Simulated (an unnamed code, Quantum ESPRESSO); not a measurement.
# AlN (Fm-3m): third-order response

Wanted: vibrational spectra of AlN (Fm-3m) from linear and non-linear response.

Program: Quantum ESPRESSO 8.0 development, patched. Level of theory: DFT LDA, scalar-relativistic, plane waves, PseudoDojo norm-conserving pseudopotentials. Results are calculated unless marked as measured.

## (1) The starting structure

Symmetry: Fm-3m, No. 225, cubic system. Conventional cell: a = 4.069 Å, b = 4.069 Å, c = 4.069 Å, α = 90.00°, β = 90.00°, γ = 90.00°. Nearest to Al lie 6 N at 2.03 Å. Nearest to N lie 6 Al at 2.03 Å. Farther neighbours and most contacts between anions are not listed.

## (2) A probe with smearing

A cheap run with smearing and empty bands tells whether the crystal has a gap, which decides between fixed occupations and smearing later on.

The input, probe.in:

```
&control
   calculation = 'scf'
   prefix = 'x'
   outdir = './tmp'
   pseudo_dir = './pseudo'
   tprnfor = .true.
   tstress = .true.
   verbosity = 'high'
/
&system
   ibrav = 0
   nat = 2
   ntyp = 2
   ecutwfc = 84.0
   occupations = 'smearing'
   smearing = 'gaussian'
   degauss = 0.01
/
&electrons
   conv_thr = 1.0d-07
   mixing_beta = 0.7
   electron_maxstep = 100
/
ATOMIC_SPECIES
 Al     26.9815  Al.upf
 N      14.0070  N.upf
CELL_PARAMETERS angstrom
    -2.034518000    0.000000000    2.034518000
     0.000000000    2.034518000    2.034518000
    -2.034518000    2.034518000    0.000000000
ATOMIC_POSITIONS crystal
 Al     0.500000000   0.500000000   0.500000000
 N      0.000000000   0.000000000   0.000000000
K_POINTS automatic
 8 8 8 0 0 0
```

The run is started by

```sh
OMP_NUM_THREADS=1 mpirun -n 2 pw.x -nk 2 -in probe.in > probe.out
```

Log:

```text
[banners, grids, parts of the stress and lines that vanish by symmetry left out]
Program PWSCF v.8.0dev
     Message from routine setup:
     using ibrav=0 with symmetry is DISCOURAGED, use correct ibrav instead
[...]
kinetic-energy cutoff     =      84.0000  Ry
     charge density cutoff     =     336.0000  Ry
     scf convergence threshold =      1.0E-07
[...]
Exchange-correlation= SLA-PW-NOGX-NOGC
                           (   1   4   0   0   0   0   0)
[...]
48 Sym. Ops., with inversion, found
[...]
(     0          1          0      )
                  (     0          0          1      )
[...]
(  0.0000000  1.0000000  0.0000000 )
                  (  0.0000000  0.0000000  1.0000000 )
[...]
(     1          0         -1      )
                  (     0          0         -1      )
[...]
(  0.0000000 -1.0000000  0.0000000 )
[...]
(     0          1         -1      )
                  (     0          1          0      )
[...]
( -1.0000000  0.0000000  0.0000000 )
                  (  0.0000000  1.0000000  0.0000000 )
[...]
number of k points=    29  Gaussian smearing, width (Ry)=  0.0100
[...]
End of self-consistent calculation
[...]
the Fermi energy is    12.6453 ev
!    total energy              =     -25.67091332 Ry
[...]
convergence has been achieved in   8 iterations
[...]
atom    1 type  1   force =     0.00000000    0.00000000    0.00000000
     atom    2 type  2   force =    -0.00000000   -0.00000000   -0.00000000
[...]
Total force =     0.000000     Total SCF correction =     0.000000
[...]
total   stress  (Ry/bohr**3)                   (kbar)     P=     -122.34
[...]
XML data file, charge density, pseudopotentials, collected wavefunctions

   JOB DONE.
```

Elapsed: 3 s, on 2 MPI ranks of Intel Xeon Platinum 8488C (Sapphire Rapids), shared host.

Read from the output:

| Item | Value |
| --- | --- |
| volume per atom | 8.421 Å³ |
| pressure | -12.23 GPa |
| gap on the k-mesh | 4.303 eV |

A gap of 4.3 eV opens on this mesh, so the crystal is taken as an insulator; the start stands at -12 GPa.

## (3) Relaxation

The relaxation runs at a cutoff a fifth above that of the response, since stress converges more slowly with the basis than frequencies do. Forces and stress are brought to rest with tight thresholds.

The input, relax.in:

```
&control
   calculation = 'vc-relax'
   prefix = 'x'
   outdir = './tmp'
   pseudo_dir = './pseudo'
   tprnfor = .true.
   tstress = .true.
   forc_conv_thr = 2.0d-05
   etot_conv_thr = 1.0d-07
   nstep = 40
/
&system
   ibrav = 0
   nat = 2
   ntyp = 2
   ecutwfc = 101
   occupations = 'fixed'
   nbnd = 6
/
&electrons
   conv_thr = 1.0d-11
   mixing_beta = 0.7
   electron_maxstep = 100
/
&ions
/
&cell
   press_conv_thr = 0.2
/
ATOMIC_SPECIES
 Al     26.9815  Al.upf
 N      14.0070  N.upf
CELL_PARAMETERS angstrom
    -2.034518000    0.000000000    2.034518000
     0.000000000    2.034518000    2.034518000
    -2.034518000    2.034518000    0.000000000
ATOMIC_POSITIONS crystal
 Al     0.500000000   0.500000000   0.500000000
 N      0.000000000   0.000000000   0.000000000
K_POINTS automatic
 8 8 8 0 0 0
```

The run is started by

```sh
OMP_NUM_THREADS=1 mpirun -n 2 pw.x -nk 2 -in relax.in > relax.out
```

Log:

```text
[banners, grids, parts of the stress and lines that vanish by symmetry left out]
[banner, memory and clock lines left out]
Program PWSCF v.8.0dev

[...]
kinetic-energy cutoff     =     101.0000  Ry
     charge density cutoff     =     404.0000  Ry
     scf convergence threshold =      1.0E-11
[...]
energy convergence thresh.=      1.0E-07
     force convergence thresh. =      2.0E-05
     press convergence thresh. =      2.0E-01
     Exchange-correlation= SLA-PW-NOGX-NOGC
                           (   1   4   0   0   0   0   0)
[...]
48 Sym. Ops., with inversion, found
[...]
number of k points=    29
[...]
End of self-consistent calculation
[...]
highest occupied, lowest unoccupied level (ev):    10.6354   14.9387
!    total energy              =     -25.67095003 Ry
[...]
convergence has been achieved in  15 iterations
[...]
atom    1 type  1   force =     0.00000000    0.00000000    0.00000000
     atom    2 type  2   force =    -0.00000000   -0.00000000   -0.00000000
     Total force =     0.000000     Total SCF correction =     0.000000
[...]
total   stress  (Ry/bohr**3)                   (kbar)     P=     -122.15
[...]
number of bfgs steps    =   0
[...]
CELL_PARAMETERS (angstrom)
[...]
ATOMIC_POSITIONS (crystal)
Al               0.5000000000        0.5000000000        0.5000000000
N                0.0000000000       -0.0000000000        0.0000000000
[...]
New effective cutoffs (rho, wfc):  419.87  105.32
[...]
End of self-consistent calculation
[...]
highest occupied, lowest unoccupied level (ev):    11.5307   16.4388
!    total energy              =     -25.67308544 Ry
[...]
convergence has been achieved in   8 iterations
[...]
atom    1 type  1   force =    -0.00000000   -0.00000000   -0.00000000
     atom    2 type  2   force =     0.00000000    0.00000000    0.00000000
     Total force =     0.000000     Total SCF correction =     0.000000
[...]
total   stress  (Ry/bohr**3)                   (kbar)     P=       40.05
[...]
number of bfgs steps    =   1
[...]
CELL_PARAMETERS (angstrom)
[...]
ATOMIC_POSITIONS (crystal)
Al               0.5000000000        0.5000000000        0.5000000000
N               -0.0000000000        0.0000000000       -0.0000000000
[...]
New effective cutoffs (rho, wfc):  415.65  104.26
[...]
End of self-consistent calculation
[...]
highest occupied, lowest unoccupied level (ev):    11.3105   16.0696
!    total energy              =     -25.67328881 Ry
[...]
convergence has been achieved in  12 iterations
[...]
atom    1 type  1   force =    -0.00000000   -0.00000000   -0.00000000
     atom    2 type  2   force =    -0.00000000   -0.00000000   -0.00000000
     Total force =     0.000000     Total SCF correction =     0.000000
[...]
total   stress  (Ry/bohr**3)                   (kbar)     P=       -2.86
[...]
number of bfgs steps    =   2
[...]
CELL_PARAMETERS (angstrom)
[...]
ATOMIC_POSITIONS (crystal)
[...]
New effective cutoffs (rho, wfc):  415.93  104.33
[...]
End of self-consistent calculation
[...]
highest occupied, lowest unoccupied level (ev):    11.3251   16.0943
!    total energy              =     -25.67328991 Ry
[...]
convergence has been achieved in  12 iterations
[...]
atom    1 type  1   force =     0.00000000   -0.00000000   -0.00000000
     atom    2 type  2   force =     0.00000000    0.00000000    0.00000000
     Total force =     0.000000     Total SCF correction =     0.000000
[...]
total   stress  (Ry/bohr**3)                   (kbar)     P=       -0.06
[...]
number of bfgs steps    =   3
[...]
small trust_radius: resetting bfgs history
[...]
CELL_PARAMETERS (angstrom)
[...]
ATOMIC_POSITIONS (crystal)
[...]
New effective cutoffs (rho, wfc):  415.94  104.33
[...]
End of self-consistent calculation
[...]
highest occupied, lowest unoccupied level (ev):    11.3256   16.0950
!    total energy              =     -25.67328991 Ry
[...]
convergence has been achieved in   5 iterations
[...]
atom    1 type  1   force =    -0.00000000   -0.00000000    0.00000000
     atom    2 type  2   force =     0.00000000    0.00000000    0.00000000
     Total force =     0.000000     Total SCF correction =     0.000000
[...]
total   stress  (Ry/bohr**3)                   (kbar)     P=        0.02
[...]
bfgs converged in   5 scf cycles and   4 bfgs steps
[...]
End of BFGS Geometry Optimization
     Final enthalpy           =     -25.6732899058 Ry
     File ./tmp/x.bfgs deleted, as requested
[...]
CELL_PARAMETERS (angstrom)
[...]
ATOMIC_POSITIONS (crystal)
Al               0.5000000000        0.5000000000        0.5000000000
N               -0.0000000000        0.0000000000       -0.0000000000
[...]
Final scf calculation at the relaxed structure.
[...]
kinetic-energy cutoff     =     101.0000  Ry
     charge density cutoff     =     404.0000  Ry
     scf convergence threshold =      1.0E-13
[...]
press convergence thresh. =      2.0E-01
     Exchange-correlation= SLA-PW-NOGX-NOGC
                           (   1   4   0   0   0   0   0)
[...]
48 Sym. Ops., with inversion, found
[...]
number of k points=    29
[...]
End of self-consistent calculation
[...]
highest occupied, lowest unoccupied level (ev):    11.3256   16.0950
!    total energy              =     -25.67327886 Ry
[...]
convergence has been achieved in  16 iterations
[...]
atom    1 type  1   force =     0.00000000    0.00000000    0.00000000
     atom    2 type  2   force =    -0.00000000   -0.00000000    0.00000000
     Total force =     0.000000     Total SCF correction =     0.000000
[...]
total   stress  (Ry/bohr**3)                   (kbar)     P=        0.07
[...]
XML data file, charge density, pseudopotentials, collected wavefunctions
```

Elapsed: 17 s, on 2 MPI ranks; 33 s of CPU time.

The steps of the relaxation:

```csv
step,energy less that of the first step (eV),largest force (eV/Å),pressure (GPa),volume (Å³)
1,0.0000,0.0000,-12.21,16.84
2,-0.0291,0.0000,4.00,15.82
3,-0.0318,0.0000,-0.29,16.06
4,-0.0318,0.0000,-0.01,16.04
5,-0.0318,0.0000,0.00,16.04
6,-0.0317,0.0000,0.01,16.04
```

| conventional cell, symmetrised | before | after | change |
| --- | --- | --- | --- |
| a (Å) | 4.069 | 4.003 | -1.6 % |
| b (Å) | 4.069 | 4.003 | -1.6 % |
| c (Å) | 4.069 | 4.003 | -1.6 % |
| volume (Å³/atom) | 8.42 | 8.02 | -4.8 % |

Final coordinates:

```cif
data_structure
_symmetry_space_group_name_H-M 'P 1'
_symmetry_Int_Tables_number 1
_cell_length_a 2.8308
_cell_length_b 2.8308
_cell_length_c 2.8308
_cell_angle_alpha 60.000
_cell_angle_beta 60.000
_cell_angle_gamma 60.000
_cell_volume 16.04
loop_
_atom_site_label
_atom_site_type_symbol
_atom_site_fract_x
_atom_site_fract_y
_atom_site_fract_z
_atom_site_occupancy
Al1 Al 0.50000 0.50000 0.50000 1
N2 N 0.00000 0.00000 0.00000 1
```

The last row of the table of steps is pw.x's closing run on a basis chosen anew for the final cell, so its energy can jump.

Numbers from this step:

```
volume per atom   : 8.020 Å³
pressure          : 0.007000 GPa
gap on the k-mesh : 4.769 eV
```

The volume changes by -4.8 % from the cell with which this run began.

## (4) Self-consistent run for the response

Perturbation theory inherits every error of the wavefunctions, so the threshold is set near the limit of the arithmetic. With a gap, occupations are fixed, which also allows the response to an electric field.

The input, scf.in:

```
&control
   calculation = 'scf'
   prefix = 'x'
   outdir = './tmp'
   pseudo_dir = './pseudo'
   tprnfor = .true.
   tstress = .true.
/
&system
   ibrav = 0
   nat = 2
   ntyp = 2
   ecutwfc = 84.0
   occupations = 'fixed'
   nbnd = 6
/
&electrons
   conv_thr = 1.0d-12
   mixing_beta = 0.7
   electron_maxstep = 100
/
ATOMIC_SPECIES
 Al     26.9815  Al.upf
 N      14.0070  N.upf
CELL_PARAMETERS angstrom
    -2.001686801    0.000000000    2.001686801
     0.000000000    2.001686801    2.001686801
    -2.001686801    2.001686801    0.000000000
ATOMIC_POSITIONS crystal
 Al     0.500000000   0.500000000   0.500000000
 N      0.000000000   0.000000000   0.000000000
K_POINTS automatic
 8 8 8 0 0 0
```

The run is started by

```sh
OMP_NUM_THREADS=1 mpirun -n 2 pw.x -nk 2 -in scf.in > scf.out
```

Log:

```text
[banners, grids, parts of the stress and lines that vanish by symmetry left out]
[banner, memory and clock lines left out]
Program PWSCF v.8.0dev

[...]
kinetic-energy cutoff     =      84.0000  Ry
     charge density cutoff     =     336.0000  Ry
     scf convergence threshold =      1.0E-12
[...]
Exchange-correlation= SLA-PW-NOGX-NOGC
                           (   1   4   0   0   0   0   0)
[...]
48 Sym. Ops., with inversion, found
[...]
number of k points=    29
[...]
End of self-consistent calculation
[...]
highest occupied, lowest unoccupied level (ev):    11.3256   16.0950
!    total energy              =     -25.67323952 Ry
[...]
convergence has been achieved in  19 iterations
[...]
atom    1 type  1   force =    -0.00000000   -0.00000000   -0.00000000
     atom    2 type  2   force =     0.00000000    0.00000000    0.00000000
     Total force =     0.000000     Total SCF correction =     0.000000
[...]
total   stress  (Ry/bohr**3)                   (kbar)     P=        0.22
[...]
XML data file, charge density, pseudopotentials, collected wavefunctions
```

It took 4 s on 2 MPI ranks; 7.5 s of CPU time.

Read from the output:

- pressure: 0.02200 GPa

The cell stands at 0.022 GPa, close enough for phonons.

[end of part 1 of 3]

[Host names and launcher messages were left out of these logs when they were recorded.]

[Logs are printed without paths, hosts, clocks, repeated set-up lines and the standing remarks that a program may print on its own settings, such as how far it seeks lower states.]

[Hosts, paths, dates, database ids (printed as entryN), source tags and the programs' standing remarks are cut or masked in the printed files.]
